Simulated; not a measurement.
# Bilayer T-TaSe2: surface electronic structure, part 3 of 3

How far below the vacuum do the levels of bilayer T-TaSe2 lie, and where along the normal do they sit? The plain 1×1 cell leaves out the charge-density wave that the real sheet forms.

DFT, PBEsol, plane-wave PAW, default files, scalar-relativistic (the session's first sound run).

So far, work function, upper face (eV): step 3 (relaxing the atoms) 4.71; step 4 (layer-resolved bands, DOS and potential) 4.77.

### 5. With spin–orbit coupling

This step: DFT, PBEsol, plane-wave PAW, default files, with spin-orbit coupling.

Spin–orbit coupling splits and shifts levels of heavy atoms, so the bands are solved again with spinors.

Contents of input.yaml:

```yaml
crystal:
  lattice:
    - [3.4370000001, 0.0, 0.0]
    - [-1.7185000001, 2.9765293129, 0.0]
    - [0.0, 0.0, 24.605]
  atoms:
    - { symbol: Se, position: [0.0, 0.0, 0.6907966309] }
    - { symbol: Ta, position: [0.3333333333, 0.6666666667, 0.623430023] }
    - { symbol: Se, position: [0.6666666667, 0.3333333333, 0.5564062741] }
    - { symbol: Se, position: [0.3333333333, 0.6666666667, 0.4435937259] }
    - { symbol: Ta, position: [0.6666666667, 0.3333333333, 0.376569977] }
    - { symbol: Se, position: [0.0, 0.0, 0.3092033691] }
kpoints:
  mp_grid: { grid: [12, 12, 1] }
  band_path:
    path:
      - [0.3333333333333, 0.3333333333333, 0.0]
      - [0.0, 0.0, 0.0]
      - [0.5, 0.0, 0.0]
      - [0.3333333333333, 0.3333333333333, 0.0]
    npoints: 20
scf:
  occupations: { method: fermi_dirac, width: 0.02 }
  n_extra_bands: 18
hamiltonian:
  xc: pbesol
  pseudopotentials: { kind: paw_fr }
output:
  forces: true
  write_potential: true
  volumetric_format: []
  fatbands: true
magnetization:
  noncollinear: true
  spin_orbit: true
```

Launch:

```bash
> dft run input.yaml --threads 2 --pin off --max-ram 6144MiB --backend cpu --events-out ev --progress --plain --runs-dir out
```

Numbers of over 12 decimals in the logs are rounded to 6 here.

What it wrote:

```text
[...]
non-collinear run that drives no moment, with spin-orbit: no starting moment large enough to seed its density (crystal.atoms[].spin), no starting occupations that ask for one, no magnetisation constraint and no magnetic field, so the semilocal B_xc is pinned to zero
Crystal: 6 atoms, lattice volume = 251.717 Å³
Basis set: ecut = 420 eV, 4871 PW (Γ), exchange–correlation on 48×48×360 points (8 copies of the dense FFT grid, shifted against one another)
Bands: 108, of which v1, the nominal top of the filled ones, is band 90 counted from 1 (89 counted from 0)
Symmetry: 12 space group operations + 12 with time reversal
[...]
k-points: 19 of 144
Projection manifold: j_resolved (fully-relativistic pseudo-atomic orbitals)
[...]
SCF iter   1: F=—  HF=-41360.048473 eV  |F-HF|=—  |Δ(HF+E_count)|=         —  Δρ=2.50e-2  dr2=1.95e0  dr2_m=0.00e0 (ungated)  ethr=2.16e-3  |M|=0.00e0 ∫|m|=0.00e0 μB  |m|>n=0.0e0 m-floor=0.0e0 τ_xc=0.0e0  β_m=1.00  ⟨swp⟩=1.6  Hψ=6247  notcnv=0
[...]
spin=Noncollinear: LDOS preconditioning applied to the charge; magnetization (m_x, m_y, m_z) channels mix plain (no charge-response kernel on spin).
SCF iter   2: F=—  HF=-41359.666400 eV  |F-HF|=—  |Δ(HF+E_count)|=   3.82e-1  Δρ=1.28e-2  dr2=7.11e-1  dr2_m=0.00e0 (ungated)  ethr=2.16e-3  |M|=0.00e0 ∫|m|=0.00e0 μB  |m|>n=0.0e0 m-floor=0.0e0 τ_xc=0.0e0  β_m=0.85  ⟨swp⟩=5.0  Hψ=2368  notcnv=0  defer=4
[...]
SCF iter   8: F=-41359.440343 eV  HF=-41359.440343 eV  |F-HF|=9.07e-8  |Δ(HF+E_count)|=   1.04e-6  Δρ=3.79e-6  dr2=4.58e-8  dr2_m=0.00e0 (ungated)  ethr=1.11e-10  |M|=0.00e0 ∫|m|=0.00e0 μB  |m|>n=0.0e0 m-floor=0.0e0 τ_xc=0.0e0  ⟨swp⟩=18.3  Hψ=8521  notcnv=0
SCF 1 converged in 8 iterations: F = -41359.440343 eV  dr2 = 4.58e-8
[...]
WARN: The input density's exchange-correlation potential varies sharply where the density is thin. Do not read a vacuum level from v_tot or v_xc, or from such a field of the output density. On a cell that repeats whose density bears no net charge and no dipole along the vacuum's axis use v_es (v_loc + v_h of the components); under efield.dipole_correction with no amplitude use v_es + v_field, which holds any external [...]
SCF converged after 8 iterations
Magnetization: |M| = 0.0000 μB,  M = (+0.0000, +0.0000, +0.0000) μB
Absolute magnetization: 0.0000 μB (∫|m|)
  site 0: m = (+0.0000, +0.0000, +0.0000) μB, |m| = 0.0000 μB  (R = 1.07 Å)
  site 1: m = (+0.0000, +0.0000, +0.0000) μB, |m| = 0.0000 μB  (R = 1.06 Å)
  site 2: m = (+0.0000, +0.0000, +0.0000) μB, |m| = 0.0000 μB  (R = 1.06 Å)
  site 3: m = (+0.0000, +0.0000, +0.0000) μB, |m| = 0.0000 μB  (R = 1.06 Å)
  site 4: m = (+0.0000, +0.0000, +0.0000) μB, |m| = 0.0000 μB  (R = 1.06 Å)
  site 5: m = (+0.0000, +0.0000, +0.0000) μB, |m| = 0.0000 μB  (R = 1.07 Å)
Free energy (F): -41359.440343 eV
[...]
Internal energy: -41359.436099 eV  (E = F + TS)
E sigma→0 (E₀):  -41359.438221 eV
Entropy (-TS):   -0.004244 eV (-0.707 meV/atom)
Fermi energy:    3.828650 eV
[...]
--- Forces (eV/Å), atoms counted from 1 ---
  atom   1  Se    -0.00000000     0.00000000     0.01629486
  atom   2  Ta     0.00000000    -0.00000000     0.10534189
  atom   3  Se     0.00000000     0.00000000     0.15192636
  atom   4  Se     0.00000000     0.00000000    -0.15192636
  atom   5  Ta    -0.00000000     0.00000000    -0.10534189
  atom   6  Se     0.00000000    -0.00000000    -0.01629486
  max |Σ_I F_I| component: 1.39e-17 eV/Å
--- Band table (eV; the first three rows and the last of 19) ---
  k-point 0: bands = [... 86 lower, 3.9429, 3.9429, 4.0030, 4.0030, 4.0939, 4.0939, 4.1104, 4.1104, ... 14 higher]
  k-point 1: bands = [... 86 lower, 3.3366, 3.3366, 3.8457, 3.8457, 4.1007, 4.1007, 4.5280, 4.5280, ... 14 higher]
  k-point 2: bands = [... 86 lower, 2.8063, 2.8063, 3.6319, 3.6319, 3.8138, 3.8138, 4.8250, 4.8250, ... 14 higher]
  k-point 18: bands = [... 86 lower, 0.9371, 0.9371, 4.9262, 4.9262, 5.1833, 5.1833, 5.2402, 5.2402, ... 14 higher]
```

Run time: 5.6 min. Hardware: 2 threads of Arm Neoverse V2, shared host; peak memory 2 GiB; 11 min of CPU time.

Numbers from this step:

```yaml
free_energy: -41359.4403 eV
energy_at_zero_smearing: -41359.4382 eV
smearing_term_ts: 0.004244 eV
fermi_energy: 3.829 eV
work_function_upper_face: 4.752 eV
work_function_lower_face: 4.752 eV
```

The electronic bands at the labelled points (eV, zero at the Fermi level; # counts the bands kept):

| point | #17 | #18 | #19 | #20 | #21 | #22 | #23 | #24 |
| --- | --- | --- | --- | --- | --- | --- | --- | --- |
| K | -2.94 | -2.94 | -2.89 | -2.89 | 1.10 | 1.10 | 1.35 | 1.35 |
| halfway | -1.89 | -1.89 | -1.67 | -1.67 | 0.19 | 0.19 | 0.31 | 0.31 |
| Γ | -0.07 | -0.07 | 0.11 | 0.11 | 0.17 | 0.17 | 0.27 | 0.27 |
| halfway | -1.48 | -1.48 | -1.32 | -1.32 | -0.65 | -0.65 | -0.39 | -0.39 |
| M | -1.53 | -1.53 | -1.31 | -1.31 | -1.26 | -1.26 | -0.99 | -0.99 |
| halfway | -2.86 | -2.86 | -2.42 | -2.42 | -0.06 | -0.06 | 0.28 | 0.28 |
| K | -2.94 | -2.94 | -2.89 | -2.89 | 1.10 | 1.10 | 1.35 | 1.35 |

Side by side:

| quantity | this run | base run | difference |
| --- | --- | --- | --- |
| work function, upper face (eV) | 4.7521 | 4.7671 | -0.0150 |
| work function, lower face (eV) | 4.7521 | 4.7671 | -0.0150 |

Of the bands kept, 6 cross the Fermi level on this path (spinor bands, one electron each).

### 6. Maps in the surface zone

This step: DFT, PBEsol, plane-wave PAW, default files, scalar-relativistic.

Analysers record intensity over the zone at fixed energy, so the same weights are taken on a square grid of wave vectors.

Contents of input.yaml:

```yaml
crystal:
  lattice:
    - [3.4370000001, 0.0, 0.0]
    - [-1.7185000001, 2.9765293129, 0.0]
    - [0.0, 0.0, 24.605]
  atoms:
    - { symbol: Se, position: [0.0, 0.0, 0.6907966309] }
    - { symbol: Ta, position: [0.3333333333, 0.6666666667, 0.623430023] }
    - { symbol: Se, position: [0.6666666667, 0.3333333333, 0.5564062741] }
    - { symbol: Se, position: [0.3333333333, 0.6666666667, 0.4435937259] }
    - { symbol: Ta, position: [0.6666666667, 0.3333333333, 0.376569977] }
    - { symbol: Se, position: [0.0, 0.0, 0.3092033691] }
kpoints:
  mp_grid: { grid: [12, 12, 1] }
scf:
  occupations: { method: fermi_dirac, width: 0.02 }
  n_extra_bands: 9
hamiltonian:
  xc: pbesol
  pseudopotentials: { kind: paw }
output:
  forces: true
  write_potential: true
  volumetric_format: []
  eigenstates:
    kpoints:
      - [0.2839567, -0.2620901, 0.0]
      - [0.3436269, -0.2919252, 0.0]
      - [0.4032972, -0.3217603, 0.0]
      - [0.4629675, -0.3515955, 0.0]
      - [-0.4773622, -0.3814306, 0.0]
      - [-0.4176919, -0.4112657, 0.0]
      # [... 162 more points ...]
      - [-0.0596703, 0.0298351, 0.0]
      - [0.0, 0.0, 0.0]
    e_range: [-3.0, 1.5]
    unfold:
      supercell_matrix: [[1, 0, 0], [0, 1, 0], [0, 0, 1]]
      layers:
        axis: 3
        edges: [0.146635, 0.410082, 0.410182, 0.589818, 0.589918, 0.853364]
```

What it wrote:

```text
[...]
Crystal: 6 atoms, lattice volume = 251.717 Å³
Basis set: ecut = 420 eV, 4871 PW (Γ), exchange–correlation on 48×48×360 points (8 copies of the dense FFT grid, shifted against one another)
Bands: 54, of which v1, the nominal top of the filled ones, is band 45 counted from 1 (44 counted from 0)
Symmetry: 12 space group operations
[...]
k-points: 19 of 144
[...]
SCF iter   1: F=—  HF=-41314.593090 eV  |F-HF|=—  |Δ(HF+E_count)|=         —  Δρ=2.34e-3  dr2=2.38e-2  ethr=1.77e-3  ⟨swp⟩=8.1  Hψ=3949  notcnv=0  defer=2
[...]
SCF iter   7: F=-41314.587898 eV  HF=-41314.587898 eV  |F-HF|=1.48e-8  |Δ(HF+E_count)|=   1.74e-7  Δρ=1.23e-6  dr2=5.22e-9  ethr=1.11e-10  ⟨swp⟩=17.4  Hψ=7815  notcnv=0
SCF 1 converged in 7 iterations: F = -41314.587898 eV  dr2 = 5.22e-9
[...]
SCF converged after 7 iterations
Free energy (F): -41314.587898 eV
[...]
Internal energy: -41314.583548 eV  (E = F + TS)
E sigma→0 (E₀):  -41314.585723 eV
Entropy (-TS):   -0.004350 eV (-0.725 meV/atom)
Fermi energy:    3.817818 eV
[...]
--- Forces (eV/Å), atoms counted from 1 ---
  atom   1  Se    -0.00000000    -0.00000000     0.02048931
  atom   2  Ta     0.00000000    -0.00000000     0.10540980
  atom   3  Se     0.00000000    -0.00000000     0.14509337
  atom   4  Se    -0.00000000     0.00000000    -0.14509337
  atom   5  Ta     0.00000000     0.00000000    -0.10540980
  atom   6  Se     0.00000000     0.00000000    -0.02048931
  max |Σ_I F_I| component: 1.04e-17 eV/Å
--- Band table (eV; the first three rows and the last of 19) ---
  k-point 0: bands = [... 41 lower, 3.7632, 3.8007, 3.9271, 3.9271, 4.0671, 4.0671, 4.0860, 4.0860, ... 5 higher]
  k-point 1: bands = [... 41 lower, 2.8653, 3.1898, 3.3161, 3.8261, 4.0892, 4.5328, 4.6104, 4.7125, ... 5 higher]
  k-point 2: bands = [... 41 lower, 2.3895, 2.6217, 2.7586, 3.6155, 3.8000, 4.8172, 5.1341, 5.2720, ... 5 higher]
  k-point 18: bands = [... 41 lower, 0.4935, 0.9158, 0.9158, 4.9591, 5.2755, 5.2755, 5.3773, 5.3773, ... 5 higher]
```

The job ended after 45 s (2 threads; peak memory 1.2 GiB).

This step gave:

| Quantity | Value |
| --- | --- |
| free energy | -41314.5879 eV |
| energy at zero smearing | -41314.5857 eV |
| smearing term TS | 0.004350 eV |
| Fermi energy | 3.818 eV |
| work function, upper face | 4.767 eV |
| work function, lower face | 4.767 eV |

A(k, E = -0.30 eV), top over kx and ky. Zero: Fermi level; centre [0, 0, 0]; axes [1, 0, 0], [0, 1, 0].

Ten even steps from '0' (0.01 eV⁻¹) to '9' (2.50 eV⁻¹):
```
1255200000310130000025521
6200000000500050000000026
0000000000200020000000000
0000000000300030000000000
3420000000600060000000243
0014410000210120000144100
2000123000150510003210002
6300005500031300055000036
0550000260034300620000550
0022500062001002600052200
0000164566001006654610000
0000000111128211110000000
0000000000092900000000000
0000000111128211110000000
0000164566001006654610000
0022500062001002600052200
0550000260034300620000550
6300005500031300055000036
2000123000150510003210002
0014410000210120000144100
3420000000600060000000243
0000000000300030000000000
0000000000200020000000000
6200000000500050000000026
1255200000310130000025521
```
Columns: kx (Å⁻¹) from -1.31 to 1.31; rows upwards: ky (Å⁻¹) from -1.31 to 1.31.

A(k, E = -0.80 eV), top over kx and ky. Zero: Fermi level; centre [0, 0, 0]; axes [1, 0, 0], [0, 1, 0].

Ten even steps from '0' (0.01 eV⁻¹) to '9' (2.39 eV⁻¹):
```
4200000000034300000000024
0000000000061600000000000
0000000000041400000000000
0000000000041400000000000
0000000000062600000000000
6520000000026200000000256
2443500000012100000053442
0131230000003000000321310
0005623100000000013265000
0000163310001000133610000
0000000100146410010000000
0000000000771770000000000
0000000000910190000000000
0000000000771770000000000
0000000100146410010000000
0000163310001000133610000
0005623100000000013265000
0131230000003000000321310
2443500000012100000053442
6520000000026200000000256
0000000000062600000000000
0000000000041400000000000
0000000000041400000000000
0000000000061600000000000
4200000000034300000000024
```
Columns: kx (Å⁻¹) from -1.31 to 1.31; rows upwards: ky (Å⁻¹) from -1.31 to 1.31.

Levels are drawn here with a half width of 0.08 eV, so heights of A(k,E) don't compare between steps with other widths.

In the map at -0.30 eV the intensity peaks 0.11 Å⁻¹ from the map's centre (the map runs past the first zone), and 21 % of the points pass 30 % of that peak; the grid step of 0.11 Å⁻¹ is coarse against sharp contours.

### 7. Other settings: basis.ecutrho_ratio = 8

This step: DFT, PBEsol, plane-wave PAW, default files, scalar-relativistic; changed: basis.ecutrho_ratio = 8.

Some settings are changed to see whether the read-outs move.

input.yaml, the sections that differ from step 6:

```yaml
output:
  forces: true
  write_potential: true
  volumetric_format: []
  dos:
    projected: true
    de: 0.05
    e_range: [-30, 12]
    method: { smearing: { sigma: 0.12, scheme: gaussian } }
basis:
  ecutrho_ratio: 8
# crystal, kpoints, scf, hamiltonian: as in step 6
```

What it wrote:

```text
[...]
Crystal: 6 atoms, lattice volume = 251.717 Å³
Basis set: ecut = 420 eV, 4871 PW (Γ), exchange–correlation on 72×72×480 points (8 copies of the dense FFT grid, shifted against one another)
Bands: 54, of which v1, the nominal top of the filled ones, is band 45 counted from 1 (44 counted from 0)
Symmetry: 12 space group operations
[...]
k-points: 19 of 144
[...]
SCF iter   1: F=—  HF=-41314.593861 eV  |F-HF|=—  |Δ(HF+E_count)|=         —  Δρ=2.36e-3  dr2=2.38e-2  ethr=1.77e-3  ⟨swp⟩=8.1  Hψ=3962  notcnv=0  defer=3
[...]
SCF iter   7: F=-41314.587845 eV  HF=-41314.587845 eV  |F-HF|=7.49e-9  |Δ(HF+E_count)|=   7.02e-8  Δρ=1.15e-6  dr2=3.48e-9  ethr=1.11e-10  ⟨swp⟩=16.9  Hψ=7849  notcnv=0
SCF 1 converged in 7 iterations: F = -41314.587845 eV  dr2 = 3.48e-9
[...]
SCF converged after 7 iterations
Free energy (F): -41314.587845 eV
[...]
Internal energy: -41314.583495 eV  (E = F + TS)
E sigma→0 (E₀):  -41314.585670 eV
Entropy (-TS):   -0.004350 eV (-0.725 meV/atom)
Fermi energy:    3.817810 eV
[...]
--- Forces (eV/Å), atoms counted from 1 ---
  atom   1  Se    -0.00000000    -0.00000000     0.02048168
  atom   2  Ta     0.00000000    -0.00000000     0.10541059
  atom   3  Se     0.00000000    -0.00000000     0.14509518
  atom   4  Se    -0.00000000     0.00000000    -0.14509518
  atom   5  Ta    -0.00000000     0.00000000    -0.10541059
  atom   6  Se     0.00000000     0.00000000    -0.02048168
  max |Σ_I F_I| component: 1.04e-17 eV/Å
--- Band table (eV; the first three rows and the last of 19) ---
  k-point 0: bands = [... 41 lower, 3.7631, 3.8007, 3.9271, 3.9271, 4.0671, 4.0671, 4.0860, 4.0860, ... 5 higher]
  k-point 1: bands = [... 41 lower, 2.8653, 3.1898, 3.3161, 3.8261, 4.0892, 4.5328, 4.6104, 4.7125, ... 5 higher]
  k-point 2: bands = [... 41 lower, 2.3895, 2.6216, 2.7586, 3.6155, 3.7999, 4.8172, 5.1341, 5.2720, ... 5 higher]
  k-point 18: bands = [... 41 lower, 0.4935, 0.9158, 0.9158, 4.9591, 5.2755, 5.2755, 5.3773, 5.3773, ... 5 higher]
```

Elapsed: 7.6 s, on 2 threads; peak memory 0.78 GiB; 14 s of CPU time.

Numbers from this step:

| Quantity | Value |
| --- | --- |
| free energy | -41314.5878 eV |

This run's widths, added to any smearing of the DOS itself: Gaussian 0.2 eV, Lorentzian 0.05 eV plus 0.05 an eV of depth. Table of intensity by binding energy, zero at the Fermi level; values in % of the maximum within 13 eV:

| binding energy (eV) | 21.2 eV | 100 eV | 1486.7 eV | 5414.7 eV | 5950 eV |
| --- | --- | --- | --- | --- | --- |
| -1 | 0.831 | 0.678 | 0.918 | 0.626 | 0.590 |
| 0 | 25.0 | 22.9 | 26.6 | 17.6 | 16.4 |
| 1 | 28.1 | 21.8 | 28.7 | 18.3 | 17.0 |
| 2 | 56.5 | 32.0 | 54.2 | 32.3 | 30.1 |
| 3 | 98.9 | 66.9 | 98.8 | 61.3 | 57.1 |
| 4 | 61.7 | 41.5 | 61.3 | 38.3 | 35.7 |
| 5 | 62.1 | 38.0 | 61.7 | 38.5 | 36.1 |
| 6 | 29.7 | 19.9 | 31.6 | 21.1 | 20.0 |
| 7 | 4.33 | 3.38 | 4.96 | 3.50 | 3.33 |
| 8 | 1.20 | 1.56 | 1.89 | 1.59 | 1.54 |
| 9 | 0.641 | 1.61 | 1.66 | 1.63 | 1.61 |
| 10 | 0.410 | 2.32 | 2.15 | 2.36 | 2.34 |
| 11 | 0.288 | 4.58 | 3.99 | 4.63 | 4.63 |
| 12 | - | 15.9 | 13.3 | 15.8 | 15.8 |
| 13 | - | 103 | 86.2 | 103 | 103 |
| 14 | - | 42.2 | 37.6 | 45.9 | 46.0 |
| 15 | - | 10.9 | 10.0 | 12.4 | 12.4 |
| 16 | - | 3.35 | 3.02 | 3.64 | 3.64 |

Spectra as before, but with a recipe of its own (widths, and in some runs the light), which changes peak heights and what is resolved: Gaussian 0.2 eV, Lorentzian 0.05 eV plus 0.05 times the binding energy, linear light, analyser at 0°, emission 60° from the normal, Fermi edge at 20 K; some photon energies differ too.

The work function move by 0.00 eV at most against the base run, so this change doesn't matter for them.

### 8. Summary of results

| Item | Value |
| --- | --- |
| work function | 4.77 eV |

The Fermi level of bilayer T-TaSe2 lies 4.77 eV below the vacuum. At 21.2 eV the valence spectrum has its highest listed peaks within 10.8 eV at 2.4 eV (Se 4p), 3.0 eV (Ta 5d), 3.7 eV (Ta 5d), 4.3 eV (Ta 5d) and 5.2 eV (Se 4p). At 1486.7 eV the valence spectrum has its highest listed peaks within 13 eV at 2.4 eV (Se 4p), 3.0 eV (mixed, Se 4p leading), 3.7 eV (Se 4p), 4.3 eV (Se 4p) and 5.2 eV (Se 4p), and the deeper Se 4s line at 13.2 eV is higher still. The shell named is the one with most of the intensity, cross sections included, not always the one with most states there. In the main run, from 1486.7 eV towards hard X-rays the Se 4s share grows by 21 points, as its cross section falls more slowly with photon energy than those of the shells it gains on. With spin-orbit coupling on, the work function stays within 0.02 eV. This material forms a charge-density wave below an ordering temperature, which the 1×1 cell can't hold. The in-plane lattice is the parent's, not this functional's own. Small or evenly spaced maxima in the DOS and spectra can be ripples of the k-mesh.

[Logs are printed without paths, hosts, clocks, repeated set-up lines and the standing remarks that a program may print on its own settings, such as how far it seeks lower states.]

[Hosts, paths, dates, database ids (printed as entryN), source tags and the programs' standing remarks are cut or masked in the printed files.]

[Maps of the electrostatic potential energy from the program leave out the sawtooth potential of an applied field or a dipole correction, so their vacuum need not be flat; work functions include it.]
